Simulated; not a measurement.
**solid I2 (Cmce) as a reference phase**

Aim: the relaxed structure and energy per atom of solid I2 (Cmce), a reference for formation energies.

Method: plane-wave PAW DFT, PBE; relaxation of a reference phase for chemical potentials; PAW set soft_1.

## (1) Set-up

The structure is orthorhombic, space group Cmce (No. 64). Conventional cell: a = 7.159 Å, b = 4.691 Å, c = 9.801 Å, α = 90.00°, β = 90.00°, γ = 90.00°. I has 1 I at 2.72 Å nearest.

## (2) Reference phase

Cell and atoms are relaxed together, until forces and stress fall under their thresholds.

pbe/input.yaml

```yaml
crystal:
  lattice:
    - [3.57945, -2.34575, 0.0]
    - [3.57945, 2.34575, 0.0]
    - [0.0, 0.0, 9.8014]
  atoms:
    - { symbol: I, position: [0.845997, 0.154003, 0.117423] }
    - { symbol: I, position: [0.654003, 0.345997, 0.617423] }
    - { symbol: I, position: [0.154003, 0.845997, 0.882577] }
    - { symbol: I, position: [0.345997, 0.654003, 0.382577] }
basis:
  ecutwfc: 420
  xc_grid: 2
hamiltonian:
  xc: pbe
  pseudopotentials: { kind: paw, paw: { folder: soft_1 } }
kpoints:
  mp_grid: { grid: [7, 7, 3] }
scf:
  occupations: { method: fermi_dirac, width: 0.01 }
  max_iter: 150
output:
  forces: true
  stress: true
relax:
  f_tol: 0.01
  max_steps: 60
  cell: {}
checkpoint:
  write: "../pbe.run"
  compress: false
  write_wavefunctions: false
  write_every: 100000
```

Run with:

```
$ dft run input.yaml --threads 2 --pin off --max-ram 7536MiB --backend cpu --events-out ev --progress --plain --runs-dir out
```

Numbers of over 12 decimals in the logs are rounded to 6 here.

The program printed:

```text
[... repeated set-up lines and file paths are left out, and long positions are rounded to six places ...]
Engine: dft, aarch64-unknown-linux-gnu
Pseudopotentials: kind: paw
Pseudopotential: I, paw, valence charge 17, recommended cutoff 420 eV (normal), soft_1/I.paw
Functional definition: PBE
  parameter kappa = 0.804
  parameter beta = 0.066725
  exchange = pbe_x(kappa = kappa, mu = beta*pi^2/3)
  correlation = pbe_c(beta = beta)
Crystal: 4 atoms, lattice volume = 164.595 Å³
Basis set: ecut = 420 eV, 3205 PW (Γ), exchange–correlation on 60×60×144 points (8 copies of the dense FFT grid, shifted against one another)
Bands: 41, of which v1, the nominal top of the filled ones, is band 34 counted from 1 (33 counted from 0)
Symmetry: 8 space group operations
Space group: Cmce (ITA 64), of the structure as read, at distance tolerance 5.5e-5 Å
k-points: 32 of 147
Non-local potential: I, projectors of the file, l = 0: 2, l = 1: 2, l = 2: 2, l = 3: 1
PAW form: soft (Blöchl's): semilocal exchange-correlation on the pseudo side does not see the compensation charge
PAW one-centre angular grid: I, 590 points (default); XC on 64 Gauss nodes
Initial density: superposition of atomic densities (chi_scale 0.1, normalization cell)
Initial wavefunctions: pseudopotential atomic-orbital guess
Functional: x = pbe(κ = 0.804, μ = 0.219515), c = pbe(β = 0.066725)
SCF iter   1: F=—  HF=-30052.108068 eV  |F-HF|=—  |Δ(HF+E_count)|=         —  Δρ=2.24e-2  dr2=7.12e-1  ethr=3.10e-3  ⟨swp⟩=9.5  Hψ=6381  notcnv=0  defer=1
preconditioner: auto → Resta (q_TF=auto, 2.355 Å⁻¹)  ε∞=3.2  [insulator: Δε(μ)=1.388 eV  Ē_g=10.216 eV  σ=0.010 eV  W_gap=1.00  n_scr=36 (ndim 8)  ℏωp=15.3 eV  f_vac=0.030  D(μ)=0.00/eV (n_scr^D=0)  ε∞_Penn≈3.2]
SCF iter   2: F=—  HF=-30051.935830 eV  |F-HF|=—  |Δ(HF+E_count)|=   1.72e-1  Δρ=1.20e-2  dr2=2.12e-1  ethr=1.05e-3  ⟨swp⟩=2.8  Hψ=1771  notcnv=0  defer=64
SCF iter   3: F=—  HF=-30051.872874 eV  |F-HF|=—  |Δ(HF+E_count)|=   6.30e-2  Δρ=1.20e-3  dr2=1.82e-3  ethr=3.11e-4  ⟨swp⟩=3.2  Hψ=2021  notcnv=0  defer=64
SCF iter   4: F=—  HF=-30051.874181 eV  |F-HF|=—  |Δ(HF+E_count)|=   1.31e-3  Δρ=4.83e-4  dr2=3.79e-4  ethr=2.67e-6  ⟨swp⟩=3.7  Hψ=2747  notcnv=0  defer=64
SCF iter   5: F=—  HF=-30051.874421 eV  |F-HF|=—  |Δ(HF+E_count)|=   2.40e-4  Δρ=1.15e-4  dr2=2.35e-5  ethr=5.58e-7  ⟨swp⟩=2.0  Hψ=1855  notcnv=0  defer=64
SCF iter   6: F=—  HF=-30051.874418 eV  |F-HF|=—  |Δ(HF+E_count)|=   3.20e-6  Δρ=3.43e-5  dr2=2.17e-6  ethr=3.46e-8  ⟨swp⟩=2.0  Hψ=1703  notcnv=0  defer=64
SCF iter   7: F=—  HF=-30051.874420 eV  |F-HF|=—  |Δ(HF+E_count)|=   2.76e-6  Δρ=1.28e-5  dr2=2.12e-7  ethr=3.19e-9  ⟨swp⟩=2.9  Hψ=2364  notcnv=0  defer=64
SCF iter   8: F=-30051.874420 eV  HF=-30051.874420 eV  |F-HF|=5.98e-9  |Δ(HF+E_count)|=   2.27e-8  Δρ=2.88e-6  dr2=1.21e-8  ethr=1.47e-10  ⟨swp⟩=5.0  Hψ=4379  notcnv=0
SCF 1 converged in 8 iterations: F = -30051.874420 eV  dr2 = 1.21e-8
  greatest PAW one-centre occupation: 0.999 electrons in one spin orbital (limit 2), on the I atom at site 3 (counted from 0), in its partial waves of l = 2
relax step   1: F+E_penalty+E_count = -30051.87442049 eV  Δ(F+E_penalty+E_count) = +0.000e0 eV  max|allowed force component| = 4.979e-1 eV/Å  Δτ_max = 0.0000 Å  P = +1.573 GPa  Ω = 164.595 Å³  (8 SCF iters, dr2 threshold 1.00e-7 eV, accepted)
[... the SCF cycles and remarks between the steps are left out from here to the last step ...]
relax step   2: F+E_penalty+E_count = -30051.98234188 eV  Δ(F+E_penalty+E_count) = -1.079e-1 eV  max|allowed force component| = 4.663e-2 eV/Å  Δτ_max = 0.0585 Å  P = +0.309 GPa  Ω = 174.896 Å³  energy of the carried Pulay correction = -8.105e-4 eV  (6 SCF iters, dr2 threshold 4.00e-7 eV, accepted)
relax step   3: F+E_penalty+E_count = -30052.02002862 eV  Δ(F+E_penalty+E_count) = -3.769e-2 eV  max|allowed force component| = 4.601e-2 eV/Å  Δτ_max = 0.0333 Å  P = +0.015 GPa  Ω = 180.993 Å³  energy of the carried Pulay correction = -1.267e-3 eV  (5 SCF iters, dr2 threshold 4.00e-7 eV, accepted)
relax step   4: F+E_penalty+E_count = -30052.02697518 eV  Δ(F+E_penalty+E_count) = -6.947e-3 eV  max|allowed force component| = 5.199e-2 eV/Å  Δτ_max = 0.0302 Å  P = +0.518 GPa  Ω = 182.642 Å³  energy of the carried Pulay correction = -1.388e-3 eV  (5 SCF iters, dr2 threshold 4.00e-7 eV, accepted)
relax step   5: F+E_penalty+E_count = -30052.03653846 eV  Δ(F+E_penalty+E_count) = -9.563e-3 eV  max|allowed force component| = 2.483e-2 eV/Å  Δτ_max = 0.0161 Å  P = +0.021 GPa  Ω = 185.917 Å³  energy of the carried Pulay correction = -1.625e-3 eV  (5 SCF iters, dr2 threshold 4.00e-7 eV, accepted)
relax step   6: F+E_penalty+E_count = -30052.03765871 eV  Δ(F+E_penalty+E_count) = -1.120e-3 eV  max|allowed force component| = 6.654e-3 eV/Å  Δτ_max = 0.0179 Å  P = +0.042 GPa  Ω = 186.621 Å³  energy of the carried Pulay correction = -1.675e-3 eV  (5 SCF iters, dr2 threshold 3.85e-8 eV, accepted)
relax step   7: F+E_penalty+E_count = -30052.03776612 eV  Δ(F+E_penalty+E_count) = -1.074e-4 eV  max|allowed force component| = 4.884e-3 eV/Å  Δτ_max = 0.0014 Å  P = +0.001 GPa  Ω = 187.250 Å³  energy of the carried Pulay correction = -1.720e-3 eV  (4 SCF iters, dr2 threshold 9.03e-9 eV, accepted)
relax step   8: F+E_penalty+E_count = -30052.04655337 eV  Δ(F+E_penalty+E_count) = -8.787e-3 eV  max|allowed force component| = 5.212e-3 eV/Å  Δτ_max = 0.0000 Å  P = +0.095 GPa  Ω = 187.250 Å³  stress off target by 2.60e-1 GPa  SCF on the basis re-selected at this cell (its energy is not comparable with the rows above)  (8 SCF iters)
relax step   9: F+E_penalty+E_count = -30052.05052938 eV  Δ(F+E_penalty+E_count) = -3.976e-3 eV  max|allowed force component| = 6.539e-3 eV/Å  Δτ_max = 0.0015 Å  P = +0.067 GPa  Ω = 190.281 Å³  energy of the carried Pulay correction = -1.811e-4 eV  (5 SCF iters, dr2 threshold 1.69e-7 eV, accepted)
relax step  10: F+E_penalty+E_count = -30052.05246685 eV  Δ(F+E_penalty+E_count) = -1.937e-3 eV  max|allowed force component| = 1.237e-1 eV/Å  Δτ_max = 0.0229 Å  P = +0.148 GPa  Ω = 197.692 Å³  energy of the carried Pulay correction = -6.464e-4 eV  (6 SCF iters, dr2 threshold 9.46e-8 eV, accepted)
relax step  11: F+E_penalty+E_count = -30052.05706948 eV  Δ(F+E_penalty+E_count) = -4.603e-3 eV  max|allowed force component| = 2.067e-2 eV/Å  Δτ_max = 0.0240 Å  P = +0.024 GPa  Ω = 201.974 Å³  energy of the carried Pulay correction = -9.679e-4 eV  (5 SCF iters, dr2 threshold 4.00e-7 eV, accepted)
relax step  12: F+E_penalty+E_count = -30052.05727336 eV  Δ(F+E_penalty+E_count) = -2.039e-4 eV  max|allowed force component| = 2.202e-3 eV/Å  Δτ_max = 0.0018 Å  P = -0.007 GPa  Ω = 203.612 Å³  energy of the carried Pulay correction = -1.090e-3 eV  (5 SCF iters, dr2 threshold 2.67e-8 eV, accepted)
relax step  13: F+E_penalty+E_count = -30052.05728336 eV  Δ(F+E_penalty+E_count) = -1.001e-5 eV  max|allowed force component| = 1.240e-3 eV/Å  Δτ_max = 0.0015 Å  P = -0.004 GPa  Ω = 203.822 Å³  energy of the carried Pulay correction = -1.103e-3 eV  (6 SCF iters, accepted)
Basis set: ecut = 420 eV, 3997 PW (Γ), exchange–correlation on 72×72×144 points (8 copies of the dense FFT grid, shifted against one another)
iter 1 solved again at ethr=5.44e-7 eV; its pass at ethr=3.10e-3 eV (dr2=3.70e-4 eV) is discarded
SCF iter   1: F=—  HF=-30052.026265 eV  |F-HF|=—  |Δ(HF+E_count)|=         —  Δρ=6.06e-4  dr2=2.60e-5  ethr=5.44e-7  ⟨swp⟩=4.8  Hψ=10031  notcnv=0
SCF iter   2: F=—  HF=-30052.049507 eV  |F-HF|=—  |Δ(HF+E_count)|=   2.32e-2  Δρ=3.05e-4  dr2=4.85e-6  ethr=3.83e-8  ⟨swp⟩=3.7  Hψ=2372  notcnv=0
SCF iter   3: F=—  HF=-30052.058026 eV  |F-HF|=—  |Δ(HF+E_count)|=   8.52e-3  Δρ=6.25e-5  dr2=5.28e-7  ethr=7.13e-9  ⟨swp⟩=2.5  Hψ=2030  notcnv=0
SCF iter   4: F=—  HF=-30052.058478 eV  |F-HF|=—  |Δ(HF+E_count)|=   4.52e-4  Δρ=5.48e-6  dr2=5.18e-8  ethr=7.77e-10  ⟨swp⟩=2.1  Hψ=1944  notcnv=0
SCF iter   5: F=—  HF=-30052.058480 eV  |F-HF|=—  |Δ(HF+E_count)|=   2.26e-6  Δρ=1.85e-6  dr2=1.34e-8  ethr=7.61e-11  ⟨swp⟩=2.0  Hψ=1760  notcnv=0
SCF iter   6: F=—  HF=-30052.058481 eV  |F-HF|=—  |Δ(HF+E_count)|=   8.29e-8  Δρ=6.54e-7  dr2=1.99e-9  ethr=1.98e-11  ⟨swp⟩=2.0  Hψ=1760  notcnv=0
SCF iter   7: F=—  HF=-30052.058481 eV  |F-HF|=—  |Δ(HF+E_count)|=   3.31e-9  Δρ=2.43e-7  dr2=2.64e-10  ethr=2.93e-12  ⟨swp⟩=2.0  Hψ=1799  notcnv=0
SCF iter   8: F=-30052.058481 eV  HF=-30052.058481 eV  |F-HF|=1.09e-11  |Δ(HF+E_count)|=  6.40e-10  Δρ=5.57e-8  dr2=1.19e-11  ethr=1.00e-12  ⟨swp⟩=5.0  Hψ=4384  notcnv=0
SCF 14 converged in 8 iterations: F = -30052.058481 eV  dr2 = 1.19e-11
relax step  14: F+E_penalty+E_count = -30052.05848058 eV  Δ(F+E_penalty+E_count) = -1.197e-3 eV  max|allowed force component| = 9.704e-4 eV/Å  Δτ_max = 0.0000 Å  P = -0.001 GPa  Ω = 203.822 Å³  stress off target by 1.73e-2 GPa  SCF on the basis re-selected at this cell (its energy is not comparable with the rows above)  (8 SCF iters)
basis re-selected at this cell: Δ(F+E_penalty+E_count) = -1.197e-3 eV, ΔP = +0.002 GPa vs the last step (what re-selecting the basis moved, of the pressure what is left beyond the Pulay correction that the steps carried, after the strain that the cell walked [...]
SCF converged after 8 iterations
Free energy (F): -30052.058481 eV
Harris-Foulkes:  -30052.058481 eV  (|F-HF|=1.09e-11)
Internal energy: -30052.058481 eV  (E = F + TS)
E sigma→0 (E₀):  -30052.058481 eV
Fermi energy:    3.627878 eV
--- Per-component energies (eV) ---
  E_band       = -1705.736966
  E_kinetic    = 633.248791
  E_local      = -9911.299344  (includes V_loc(G=0)·N_el)
  E_nonlocal   = 452.104434
  E_hartree    = 4428.982367
  E_xc         = -431.242486
  E_vxc        = -443.125261  (∫ρ·V_xc dr)
  E_paw        = -19123.754152  (= ΣΔE_a)
  E_vpaw       = -1294.620183  (= ΣTr[D̂ρ^β])
  E_aug_tail   = -0.009882  (compensation charges beyond the density's cutoff)
  E_ewald      = -6100.088209
  E_smearing   = -0.000000  (= −TS)
  E_closure    = 0.000000  (closes the sum)
  Σ components = -30052.058481   (vs F -30052.058481, Δ=0.00e0)
--- Forces (eV/Å), atoms counted from 1 ---
  atom   1  I     -0.00000000     0.00059312     0.00097044
  atom   2  I      0.00000000    -0.00059312     0.00097044
  atom   3  I      0.00000000    -0.00059312    -0.00097044
  atom   4  I     -0.00000000     0.00059312    -0.00097044
  max |Σ_I F_I| component: 1.73e-18 eV/Å
--- Stress (GPa, compression-positive) ---
        0.017317       0.000000       0.000000
        0.000000      -0.005782       0.000000
        0.000000       0.000000      -0.015101
  P = ⅓ Tr σ = -0.0012 GPa (-0.012 kbar)
--- Relaxed structure (12 steps of the walk, 12 accepted, 2 SCFs on fresh bases) ---
  F+E_penalty+E_count = -30052.05848058 eV   max|allowed force component| = 9.704e-4 eV/Å   (the final SCF, on the basis selected at the relaxed cell)
  cell:  # Å, volume = 203.8220 Å³
    - [4.490692, -2.311095, 0]
    - [4.490692, 2.311095, 0]
    - [0, 0, 9.819516]
  atoms:
    - { symbol: I, position: [0.840457, 0.159543, 0.121970] }
    - { symbol: I, position: [0.659543, 0.340457, 0.621970] }
    - { symbol: I, position: [0.159543, 0.840457, 0.878030] }
    - { symbol: I, position: [0.340457, 0.659543, 0.378030] }
```

Elapsed: 1.7 min, on 2 threads of Arm Neoverse V2, shared host; peak memory 0.53 GiB; 2.5 min of CPU time.

The steps of the relaxation:

| step | energy less that of the first step (eV) | largest force component (eV/Å) | pressure (GPa) | volume (Å³) |
| --- | --- | --- | --- | --- |
| 1 | 0.0000 | 0.4979 | 1.57 | 164.59 |
| 2 | -0.1079 | 0.0466 | 0.31 | 174.90 |
| 3 | -0.1456 | 0.0460 | 0.02 | 180.99 |
| 4 | -0.1526 | 0.0520 | 0.52 | 182.64 |
| 5 | -0.1621 | 0.0248 | 0.02 | 185.92 |
| 6 | -0.1632 | 0.0067 | 0.04 | 186.62 |
| 7 | -0.1633 | 0.0049 | 0.00 | 187.25 |
| 8 | -0.1721 | 0.0052 | 0.10 | 187.25 |
| 9 | -0.1761 | 0.0065 | 0.07 | 190.28 |
| 10 | -0.1780 | 0.1237 | 0.15 | 197.69 |
| 11 | -0.1826 | 0.0207 | 0.02 | 201.97 |
| 12 | -0.1829 | 0.0022 | -0.01 | 203.61 |
| 13 | -0.1829 | 0.0012 | 0.00 | 203.82 |
| 14* | -0.1841 | 0.0010 | 0.00 | 203.82 |

Relaxation steps marked * repeat the geometry before them on a plane-wave basis chosen anew for their cell, so energy and pressure can jump there. The log counts 2 steps on a newly chosen plane-wave basis, not all of them marked here; energy and pressure can jump at such steps.

The run keeps the 8 symmetry operations that it works with, so distortions that break them were not tested.

| cell as run | before | after | change |
| --- | --- | --- | --- |
| a (Å) | 4.280 | 5.050 | +18.0 % |
| b (Å) | 4.280 | 5.050 | +18.0 % |
| c (Å) | 9.801 | 9.820 | +0.2 % |
| γ (°) | 66.48 | 54.46 | -18.1 % |
| volume (Å³/atom) | 41.15 | 50.96 | +23.8 % |

The atoms that moved most (Å, as changes of fractional coordinates times the final cell):

| atom | dx | dy | dz | length |
| --- | --- | --- | --- | --- |
| I2 | 0.000 | -0.026 | 0.045 | 0.051 |
| I3 | 0.000 | -0.026 | -0.045 | 0.051 |
| I4 | 0.000 | 0.026 | -0.045 | 0.051 |
| I1 | 0.000 | 0.026 | 0.045 | 0.051 |

Final coordinates:

```cif
data_structure
_symmetry_space_group_name_H-M 'P 1'
_symmetry_Int_Tables_number 1
_cell_length_a 5.0505
_cell_length_b 5.0505
_cell_length_c 9.8195
_cell_angle_alpha 90.000
_cell_angle_beta 90.000
_cell_angle_gamma 54.464
_cell_volume 203.82
loop_
_atom_site_label
_atom_site_type_symbol
_atom_site_fract_x
_atom_site_fract_y
_atom_site_fract_z
_atom_site_occupancy
I1 I 0.84046 0.15954 0.12197 1
I2 I 0.65954 0.34046 0.62197 1
I3 I 0.15954 0.84046 0.87803 1
I4 I 0.34046 0.65954 0.37803 1
```

This step gave:

* energy per atom on the program's zero: -7513.0146 eV

The relaxation ends with a largest force component of 9.7e-4 eV/Å and a pressure of 0.00 GPa.

## (3) Summary of results

- volume per atom, start and end: 41.15 and 50.96 Å³
- cell vectors at the end, lengths: 5.050, 5.050, 9.820 Å

The cell grew by 23.8 % in volume. From the first step to the last the energy fell by 0.184 eV, across changes of basis, and the largest move was 0.05 Å (I2 and 3 other atoms alike). The energy per atom is on the program's own zero and has a meaning only in differences between runs alike. The volume grew by more than 8 %, as that of layered and molecular crystals does without a dispersion term.

[Logs are printed without paths, hosts, clocks, repeated set-up lines and the standing remarks that a program may print on its own settings, such as how far it seeks lower states.]

[Elemental Th, Pa, Ac and Ra were run at their measured lattice, without relaxation.]

[Hosts, paths, dates, database ids (printed as entryN), source tags and the programs' standing remarks are cut or masked in the printed files.]
